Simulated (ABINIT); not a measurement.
# Excitons of KF (Carobbiite) on ever denser meshes, part 2 of 2

How far does the k mesh set the exciton binding of KF (Carobbiite)?

ABINIT 10.8.3; PBE and many-body steps on it, plane waves. Known limits of the many-body steps: not at the basis limit; bindings not settled in the k mesh.

So far. Step 12 (Empty states on the mesh, 10×10×10 mesh, 22 bands): On this mesh the gap is 6.221 eV.

### 13. Denser, shifted k mesh (10×10×10) (continued)

The ε₂ has structure finer than the step of the table below, so its rows give means over 0.5 eV, whole bins alone (the curve runs from 0 to 15.9 eV). Peaks (eV: height): BSE 8.00: 3.37, 10.00: 2.51; no electron-hole interaction 13.70: 1.61; Kohn-Sham, no shift 10.30: 1.61.

Mean over the three Cartesian directions of q; broadening 0.15 eV; transition window only. Limits: finite bands, cutoff and mesh; exciton not shown settled in the k mesh. Table of ε₂ by photon energy; means over each step:

```
photon energy (eV)      BSE  no electron-hole interaction  Kohn-Sham, no shift
               0.5   5.6e-4                        2.2e-4               6.2e-4
               1.0  0.00114                        4.6e-4              0.00124
               1.5  0.00177                        6.7e-4              0.00193
               2.0  0.00247                        9.4e-4              0.00271
               2.5  0.00327                       0.00122              0.00363
               3.0  0.00427                       0.00153              0.00479
               3.5  0.00552                       0.00187              0.00628
               4.0  0.00713                       0.00226              0.00833
               4.5  0.00933                       0.00270               0.0114
               5.0   0.0126                       0.00328               0.0164
               5.5   0.0176                       0.00397               0.0270
               6.0   0.0263                       0.00481               0.0722
               6.5   0.0439                       0.00594                0.264
               7.0   0.0912                       0.00746                0.412
               7.5    0.344                       0.00958                0.495
               8.0     2.22                        0.0129                0.625
               8.5    0.576                        0.0186                0.837
               9.0    0.437                        0.0317                 1.10
               9.5    0.716                         0.101                 1.30
              10.0     1.68                         0.300                 1.48
              10.5    0.553                         0.447                 1.39
              11.0    0.564                         0.511                0.484
              11.5    0.559                         0.657                0.107
              12.0    0.421                         0.908               0.0475
              12.5    0.246                          1.14               0.0285
              13.0    0.127                          1.34               0.0193
              13.5   0.0587                          1.53               0.0141
              14.0   0.0247                          1.22               0.0107
              14.5   0.0136                         0.338              0.00845
              15.0  0.00968                        0.0857              0.00685
              15.5  0.00746                        0.0421              0.00562
```

### 14. Negative scissors

File run.abi:

```
acell 3*1.0 Angstrom
rprim 
  -0.000000000000 2.671850000000 2.671850000000
  2.671850000000 -0.000000000000 2.671850000000
  2.671850000000 2.671850000000 0.000000000000
ntypat 2
znucl 19 9
natom 2
typat 1 2
xred 
  0.000000000000 0.000000000000 0.000000000000
  0.500000000000 0.500000000000 0.500000000000
pp_dirpath "pseudos"
pseudos "K.upf, F.upf"
ecut 36
ngkpt 6 6 6
nshiftk 1
shiftk 0 0 0
kptopt 1
chksymbreak 0
istwfk *1
occopt 1
irdwfk 1
optdriver 99
bs_calctype 1
mbpt_sciss -3.0 eV
bs_loband 6
nband 10
bs_exchange_term 1
bs_coulomb_term 11
bs_coupling 0
bs_algorithm 1
bs_freq_mesh 0 6 0.05 eV
zcut 0.15 eV
ecuteps 4
ecutwfn 18
inclvkb 2
irdscr 1
indata_prefix "in"
outdata_prefix "out"
tmpdata_prefix "tmp"
```

Command:

```
$ OMP_NUM_THREADS=1 mpirun -n 4 abinit run.abi > log
```

Elapsed: 21 s, on 4 MPI ranks of Arm Neoverse V2, shared host; peak memory 0.37 GiB.

The run ended normally, though the input holds a fault or crude settings.

The fault put into this input: negative scissors.

### 15. The runs together

Times are wall times on 4 MPI ranks of Arm Neoverse V2, shared host, good to a factor of about two.

```
                              run      mesh  transitions  broadening (eV)  direct gap (eV)  lowest state (eV)  binding (eV)  mesh cell's term (eV)  tallest peak (eV)  height     time
                         excitons     6×6×6         1944             0.15            9.590              7.954         1.636                  1.068               8.00    3.21     56 s
       triplet (no exchange term)     6×6×6         1296             0.15            9.590              7.910         1.680                  1.068                  -       -     22 s
              beyond Tamm-Dancoff     6×6×6         1296             0.15            9.590              7.980         1.610                  1.068               8.00    3.01  1.7 min
                  model screening     6×6×6         1944             0.15            9.590                  -             -                  1.022               8.10    3.06     30 s
   denser, shifted k mesh (8×8×8)     8×8×8         6144             0.15            9.623                  -             -                  0.767               8.00    4.39  4.5 min
denser, shifted k mesh (10×10×10)  10×10×10         6000             0.15            9.611                  -             -                  0.613               8.00    3.37  4.7 min
```

### 16. Outcome

```
excitons                          : lowest state 7.954 eV (not settled in the k mesh)
triplet (no exchange term)        : lowest state 7.910 eV (not settled in the k mesh)
beyond Tamm-Dancoff               : lowest state 7.980 eV (not settled in the k mesh)
model screening                   : tallest peak 8.1 eV
denser, shifted k mesh (8×8×8)    : tallest peak 8.0 eV
denser, shifted k mesh (10×10×10) : tallest peak 8.0 eV
```

What this shows: On the 6×6×6 mesh the lowest exciton lies at 7.954 eV, 1.636 eV below the direct gap; one cell of the mesh carries a screened Coulomb term of 1.07 eV, so this binding is not shown settled. Triplet (no exchange term), against «excitons (6×6×6)»: the lowest state moves by −0.044 eV (keys changed: nband, bs_exchange_term and bs_freq_mesh). Triplets are dark. Beyond Tamm-Dancoff, against «excitons (6×6×6)»: the lowest state moves by +0.026 eV (keys changed: nband, bs_coupling and bs_freq_mesh). Model screening, against «excitons (6×6×6)»: the tallest peak goes from 8.00 eV to 8.10 eV (keys changed: bs_coulomb_term, bs_algorithm, irdscr, mdf_epsinf, irdden, bs_haydock_niter and bs_haydock_tol). Denser, shifted k mesh (8×8×8), against «model screening (6×6×6)»: the tallest peak goes from 8.10 eV to 8.00 eV (keys changed: ngkpt, shiftk, kptopt, nband, ecuteps and the band window). Denser, shifted k mesh (10×10×10), against «denser, shifted k mesh (8×8×8)»: the tallest peak stays (keys changed: ngkpt, nband and the band window). For «beyond Tamm-Dancoff» the program prints the energy to 0.01 eV alone, so further digits and smaller shifts mean nothing. A rigid shift treats all transitions alike. In the G0W0 table the openings from the upper filled bands to the empty bands at the same k run from +3.39 to +4.84 eV (median +4.84), where the shift is +3.39 eV, so peaks stand off by such differences. Lines within a few meV of each other can be one level split by numerical noise, or distinct levels. Screening is static and electronic alone, and only transitions inside the band window count.

[Paths, hosts, dates, memory and timing lines, banners, echoed tables and standing remarks are left out of the program output.]

[Logs are printed without paths, hosts, clocks, repeated set-up lines and the standing remarks that a program may print on its own settings, such as how far it seeks lower states.]

[Runs of the session that timed out or met a known fault of the program may be left out.]

[Hosts, paths, dates, database ids (printed as entryN), source tags and the programs' standing remarks are cut or masked in the printed files.]

[G0W0 gaps are taken among the corrected bands and points alone; a level outside them can change the order at an edge.]

[Where the unnamed code stands beside ABINIT at settings called matched, ABINIT's density can come from a denser mesh and the files from another edition; pairs whose starting gaps differed by over 0.03 eV were left out, so agreement reads better than it is.]
